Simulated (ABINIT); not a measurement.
# PbSe (Clausthalite): G0W0 with and without spin-orbit coupling, part 2 of 2

Wanted: the effect of spin-orbit coupling on the quasiparticle gap of PbSe (Clausthalite).

ABINIT 10.8.3; PBE and many-body steps on it, plane waves. Known limits of the many-body steps: not at the basis limit; model gap, bands may invert with spin-orbit coupling; screening runs away on this mesh; bands may be inverted; screening head approximate; no spin-orbit coupling in some runs; coarse k mesh.

So far. Step 4 (Scalar-relativistic): The gap on the mesh goes from 0.30 eV to 0.12 eV, a correction of −0.18 eV. Step 5 (Empty states on the mesh, 4×4×4 mesh, 112 bands): On this mesh the gap is 0.172 eV.

## Step 7: With spin-orbit coupling

This step: G0W0 on PBE with spin-orbit coupling, plane waves, norm-conserving pseudopotentials.

Contents of run.abi:

```
acell 3*1.0 Angstrom
rprim 
  -0.000000000000 3.060650000000 3.060650000000
  3.060650000000 0.000000000000 3.060650000000
  3.060650000000 3.060650000000 -0.000000000000
ntypat 2
znucl 82 34
natom 2
typat 1 2
xred 
  0.000000000000 0.000000000000 0.000000000000
  0.500000000000 0.500000000000 0.500000000000
pp_dirpath "pseudos"
pseudos "Pb.upf, Se.upf"
ecut 48
nspinor 2
ngkpt 4 4 4
nshiftk 1
shiftk 0 0 0
kptopt 1
chksymbreak 0
istwfk *1
occopt 1
irdwfk 1
optdriver 4
nband 102
gwcalctyp 0
ecutsigx 48
symsigma 0
nkptgw 2
kptgw 
  0.5000000000 0.0000000000 0.0000000000
  0.0000000000 0.0000000000 0.0000000000
bdgw 
  43 50
  43 52
ecuteps 3.6
irdscr 1
ppmodel 1
indata_prefix "in"
outdata_prefix "out"
tmpdata_prefix "tmp"
```

Started as:

```bash
> OMP_NUM_THREADS=1 mpirun -n 4 abinit run.abi > log
```

Numbers of over 12 decimals in the logs are rounded to 6 here.

Log:

```text
.Version 10.8.3 of ABINIT. v10.8.2 released Aug 2026.

 Symmetries : space group Fm -3 m (#225); Bravais cF (face-center cubic)
[... echo of the input left out ...]
== DATASET  1 ==================================================================
-   mpi_nproc: 4, omp_nthreads: 1 (-1 if OMP is not activated)

--- !DatasetInfo
iteration_state: {dtset: 1, }
dimensions: {natom: 2, nkpt: 8, mband: 102, nsppol: 1, nspinor: 2, nspden: 1, mpw: 6183, }
cutoff_energies: {ecut:  48.0, pawecutdg:  -1.0, }
electrons: {nelect:   4.60000000E+01, charge:   0.00000000E+00, occopt:   1.00000000E+00, tsmear:   1.00000000E-02, }

 SIGMA: Calculation of the GW corrections

 Based on a program developped by R.W. Godby, V. Olevano, G. Onida, and L. Reining.
 Incorporated in ABINIT by V. Olevano, G.-M. Rignanese, and M. Torrent.
.Using double precision arithmetic ; gwpc =  8

[... cell and pseudopotentials left out ...]
--------------------------------------------------------------------------------

 ==== K-mesh for the wavefunctions ====
 Number of points in the irreducible wedge :     8
[... list of points left out ...]
 Together with 48 symmetry operations and time-reversal symmetry
 yields    64 points in the full Brillouin Zone.

 ==== Q-mesh for screening function ====
 Number of points in the irreducible wedge :     8
[... list of points left out ...]
 Together with 48 symmetry operations and time-reversal symmetry
 yields    64 points in the full Brillouin Zone.

 vcoul_init : cutoff-mode = AUXILIARY_FUNCTION
 q-points for optical limit:   1
     1)      0.000010    0.000020    0.000030
 setmesh: FFT mesh size selected  =    54x   54x   54
          total number of points  =       157464

 Number of electrons calculated from density =   46.0000; Expected =   46.0000
[...]
number of omega for Sigma on real axis              0
 max omega for Sigma on real axis  [eV]           0.00
 zcut for avoiding poles [eV]                     0.10

 EPSILON^-1 parameters (SCR file):
 dimension of the eps^-1 matrix on file            137
 dimension of the eps^-1 matrix used               137
 number of plane-waves for wavefunctions          6183
 number of bands                                   102
 number of q-points in IBZ                           8
 number of frequencies                               2
 number of real frequencies                          1
 number of imag frequencies                          1

 matrix elements of self-energy operator (all in [eV])

 Perturbative Calculation

--- !SelfEnergy_ee
iteration_state: {dtset: 1, }
kpoint     : [   0.500,    0.000,    0.000, ]
spin       : 1
KS_gap     :    0.172
QP_gap     :    0.351
Delta_QP_KS:    0.179
data: !SigmaeeData |
     Band     E0 <VxcDFT>   SigX SigC(E0)      Z dSigC/dE  Sig(E)    E-E0       E
       43   5.725 -13.805 -16.057   2.568   0.783  -0.277 -13.558   0.247   5.972
       44   5.725 -13.805 -16.057   2.568   0.783  -0.277 -13.558   0.247   5.972
       45   6.992 -11.067 -10.606  -0.029   0.810  -0.235 -10.717   0.351   7.343
[...]
--- !SelfEnergy_ee
iteration_state: {dtset: 1, }
kpoint     : [   0.000,    0.000,    0.000, ]
spin       : 1
KS_gap     :    4.834
QP_gap     :    5.447
Delta_QP_KS:    0.613
data: !SigmaeeData |
     Band     E0 <VxcDFT>   SigX SigC(E0)      Z dSigC/dE  Sig(E)    E-E0       E
[...]
51  12.605 -11.849  -6.938  -4.184   0.788  -0.269 -11.276   0.573  13.178
       52  12.605 -11.849  -6.938  -4.184   0.788  -0.269 -11.276   0.573  13.178

== END DATASET(S) ==============================================================
================================================================================

 -outvars: echo values of variables after computation  --------
           etotal      0.0000000000E+00
            nband         102
             nkpt           8
          spgroup         225
 [... the other variables as echoed above ...]

 Calculation completed.
```

Run time: 8 min. Hardware: 4 MPI ranks of Intel Xeon Platinum 8259CL at 2.50GHz (Skylake/Cascade Lake), shared host; peak memory 3.2 GiB; 32 min of CPU time.

Numbers from this step:

```yaml
g0w0_gap_on_the_points_computed: 0.351 eV
starting_gap_on_the_mesh: 0.1717 eV
k_of_the_valence_top: 0.5, 0, 0
k_of_the_conduction_bottom: 0.5, 0, 0
z_at_the_valence_top: 0.81
z_at_the_conduction_bottom: 0.796
least_direct_g0w0_gap_on_the_computed_points: 0.351 eV
```

Against G0W0 in ABINIT (4×4×4 mesh, 51 bands, screening to 98 eV, Godby-Needs plasmon pole), the gap moves by +0.235 eV.

## Step 8: The runs together

Times are wall times on 4 MPI ranks of Intel Xeon Platinum 8259CL at 2.50GHz (Skylake/Cascade Lake), shared host. The host was busy with other work, so they are no guide to cost. A run's time includes the screening step that it read.

```tsv
run	mesh	bands	screening cutoff (eV)	DFT gap (eV)	gap on the mesh (eV)	direct (eV)	ε∞ used	time
scalar-relativistic	4×4×4	51	98	0.296	0.116	0.116	113.33	87 s
with spin-orbit coupling	4×4×4	102	98	0.172	0.351	0.351	1356.82	17 min
```

## Step 9: Outcome

| Property | Result |
| --- | --- |
| scalar-relativistic | 0.116 eV |
| with spin-orbit coupling | 0.351 eV |
| known limits | not at the basis limit; model gap, bands may invert with spin-orbit coupling; screening runs away on this mesh; bands may be inverted; screening head approximate; no spin-orbit coupling in some runs; coarse k mesh |

**Reading.** With spin-orbit coupling: +0.235 eV against scalar-relativistic, −0.124 eV of it in the start. Bands and cutoff are finite, so the gap is not at the basis limit. The miss can reach some tenths of an eV and take either sign; the mesh is an error of its own. In the G0W0 runs levels were corrected at 2 k points alone, so a gap called «on the mesh» is the least over those, and an edge elsewhere would be missed. The 4×4×4 mesh is coarse for this cell, which bears on the long-range parts of exchange and screening. Where an edge is built on 6p states of lead, bismuth or thallium, scalar-relativistic gaps usually stand too wide, by a few tenths to over one eV. With atoms this heavy and so narrow a gap, spin-orbit coupling can invert the bands. These scalar-relativistic gaps are then model values, not to be set against experiment, and a spin-orbit change taken from DFT can't simply be added. On this mesh the RPA ε∞ passes 90, more than nearly any semiconductor shows; a coarse mesh does this where one point with a narrow direct gap carries much weight. The screening is then too strong, and the G0W0 gap should not be taken as the material's. With spin-orbit coupling the starting bands may be inverted, and one-shot GW on such a start is unreliable at the edges. The long-wavelength limit of the screening leaves out the non-local commutator, which shifts ε∞.

[Paths, hosts, dates, memory and timing lines, banners, echoed tables and standing remarks are left out of the program output.]

[Logs are printed without paths, hosts, clocks, repeated set-up lines and the standing remarks that a program may print on its own settings, such as how far it seeks lower states.]

[Runs of the session that timed out or met a known fault of the program may be left out.]

[Hosts, paths, dates, database ids (printed as entryN), source tags and the programs' standing remarks are cut or masked in the printed files.]

[G0W0 gaps are taken among the corrected bands and points alone; a level outside them can change the order at an edge.]

[Where the unnamed code stands beside ABINIT at settings called matched, ABINIT's density can come from a denser mesh and the files from another edition; pairs whose starting gaps differed by over 0.03 eV were left out, so agreement reads better than it is.]
